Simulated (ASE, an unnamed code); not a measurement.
## NdH2 with scattered vacancies (95 atoms): from recipe to cell

The cell is an input for a DFT calculation. Recipe: fluorite-type NdH2 (a = 5.47 Å), 2 x 2 x 2 conventional cells, 1 H removed at random; not relaxed, displaced by a Gaussian of 0.02 Å.

In doubt: a part-filled 4f shell, where there is one, can sit in one of many states (unnamed code), so energies may not be the lowest and differences between runs may mislead.

The cell that is wanted:

The cell holds 95 atoms: 32 Nd and 63 H. Cell: a = 10.940 Å, b = 10.940 Å, c = 10.940 Å, α = 90.0°, β = 90.0°, γ = 90.0°. It derives from NdH2 (fluorite-type), repeated 2×2×2.

```xyz
95
Lattice="10.9400 0.0000 0.0000 0.0000 10.9400 0.0000 0.0000 0.0000 10.9400" Properties=species:S:1:pos:R:3 pbc="T T T"
Nd   10.9296    0.0173   10.9241
H     1.3429    1.3931    1.3461
H     4.1099    4.1218    4.0937
Nd   10.9317    2.7549    2.7164
H     1.3509    4.1012    4.0909
H     4.0648    1.3491    1.3696
Nd    2.7444    0.0118    2.7866
H     4.1085    1.3694    4.1261
H     1.3476    4.0807    1.4070
Nd    2.6927    2.7156   10.9233
H     4.1011    4.0806    1.3375
H     1.3616    1.3674    4.0865
Nd    0.0014   10.9268    5.4632
H     1.3715    1.3407    6.8503
H     4.0902    4.0925    9.5843
Nd   10.9382    2.7494    8.2107
H     1.3572    4.0562    9.5749
H     4.0958    1.3335    6.8174
Nd    2.7637   10.9355    8.2263
H     4.0597    1.3135    9.5765
H     1.3725    4.1052    6.8442
Nd    2.7075    2.7421    5.5046
H     1.3499    1.4002    9.6295
Nd    0.0035    5.4469    0.0276
H     1.3133    6.8397    1.3677
H     4.1176    9.5514    4.0940
Nd   10.9398    8.1991    2.7104
H     1.3625    9.5973    4.1152
H     4.1235    6.8278    1.3614
Nd    2.7574    5.4846    2.7200
H     4.1186    6.8435    4.1015
H     1.3885    9.5900    1.3361
Nd    2.7073    8.1738    0.0121
H     4.1004    9.5612    1.3826
H     1.3314    6.8407    4.0953
Nd   10.9332    5.4498    5.4431
H     1.3546    6.8407    6.8261
H     4.0753    9.5814    9.5587
Nd   10.9399    8.1949    8.1333
H     1.3644    9.5692    9.5412
H     4.0829    6.8389    6.8343
Nd    2.7412    5.4654    8.2005
H     4.0792    6.8035    9.6030
H     1.3757    9.5565    6.8460
Nd    2.7381    8.2294    5.4843
H     4.1284    9.5524    6.8251
H     1.3920    6.8755    9.5601
Nd    5.4547   10.9183    0.0128
H     6.8019    1.3568    1.4044
H     9.6107    4.0848    4.1038
Nd    5.4733    2.7700    2.7385
H     6.8635    4.0957    4.1131
H     9.5810    1.3849    1.3496
Nd    8.1975   10.9380    2.7559
H     9.5830    1.3438    4.0827
H     6.8105    4.1325    1.3496
Nd    8.2288    2.7131    0.0140
H     9.5493    4.1179    1.3691
H     6.8620    1.3354    4.0779
Nd    5.4605   10.9391    5.4759
H     6.8211    1.3697    6.8255
H     9.5832    4.0957    9.5386
Nd    5.4696    2.7459    8.1954
H     6.8471    4.0885    9.5605
H     9.5776    1.3509    6.8739
Nd    8.1832    0.0203    8.1903
H     9.5926    1.3798    9.5278
H     6.8601    4.0790    6.8420
Nd    8.1722    2.7324    5.4797
H     9.5698    4.0979    6.8612
H     6.8208    1.3604    9.5945
Nd    5.4561    5.4905    0.0026
H     6.7964    6.8478    1.3474
H     9.5759    9.5489    4.0954
Nd    5.5000    8.2003    2.7465
H     6.8639    9.5720    4.0650
H     9.5995    6.8490    1.3792
Nd    8.1744    5.4730    2.7394
H     9.5761    6.8292    4.1085
H     6.8378    9.4975    1.3600
Nd    8.2077    8.1884   10.9384
H     9.5653    9.5704    1.3502
H     6.8345    6.8658    4.1192
Nd    5.4703    5.4798    5.4883
H     6.8786    6.8424    6.8438
H     9.5771    9.5538    9.6042
Nd    5.4827    8.1837    8.2210
H     6.8646    9.5688    9.5564
H     9.5956    6.8366    6.8409
Nd    8.1864    5.4990    8.2059
H     9.5601    6.8533    9.5825
H     6.8670    9.5517    6.8473
Nd    8.1818    8.2192    5.4709
H     9.5701    9.5785    6.8355
H     6.8266    6.8270    9.5469
```

Q: Which script makes it?

build.py (ASE 3.29.0):

```python
import numpy as np
from ase.build import bulk

u = bulk('NdH2', 'fluorite', a=5.47, cubic=True)
atoms = u.repeat([2, 2, 2])
rng = np.random.default_rng(70302)
gone = []
gone += list(rng.choice([a.index for a in atoms if a.symbol == 'H'], 1, replace=False))
del atoms[gone]
atoms.rattle(0.02, seed=70302)
atoms.wrap()
atoms.write('structure.xyz')
print(atoms.get_chemical_formula(), len(atoms), 'atoms; cell', atoms.cell.cellpar().round(3))
```

```console
$ python build.py
H63Nd32 95 atoms; cell [10.94 10.94 10.94 90.   90.   90.  ]
```

Bonds by pair of elements; cutoffs follow the first minimum of g(r), held within bounds set by covalent radii, and pairs that aren't listed don't count as bonded:

```csv
pair A-B,cutoff (Å),bonds,mean length (Å),spread (Å),shortest (Å),B about A,A about B
H-Nd,2.83,252,2.37,0.029,2.28,4,7.88
```

How many atoms have how many bonded neighbours:

```
element  mean   4  7   8
      H     4  63  0   0
     Nd  7.88   0  4  28
```

Wall times of the underlying runs (Nd32H63, 95 atoms), on shared hosts:

| program | run | level | k-mesh | cutoff | hardware | wall time |
| --- | --- | --- | --- | --- | --- | --- |
| ASE | building the cell | – | – | – | 1 thread of Intel Xeon at 2.80GHz (Skylake/Cascade Lake) | 0.75 s |
| unnamed code | SCF and DOS | PBE, spin-polarised | 1×1×1 | 420 eV | 8 threads of Arm Neoverse V2 | 8.2 min |

[Logs are printed without paths, hosts, clocks, repeated set-up lines and the standing remarks that a program may print on its own settings, such as how far it seeks lower states.]

[Hosts, paths, dates, database ids (printed as entryN), source tags and the programs' standing remarks are cut or masked in the printed files.]
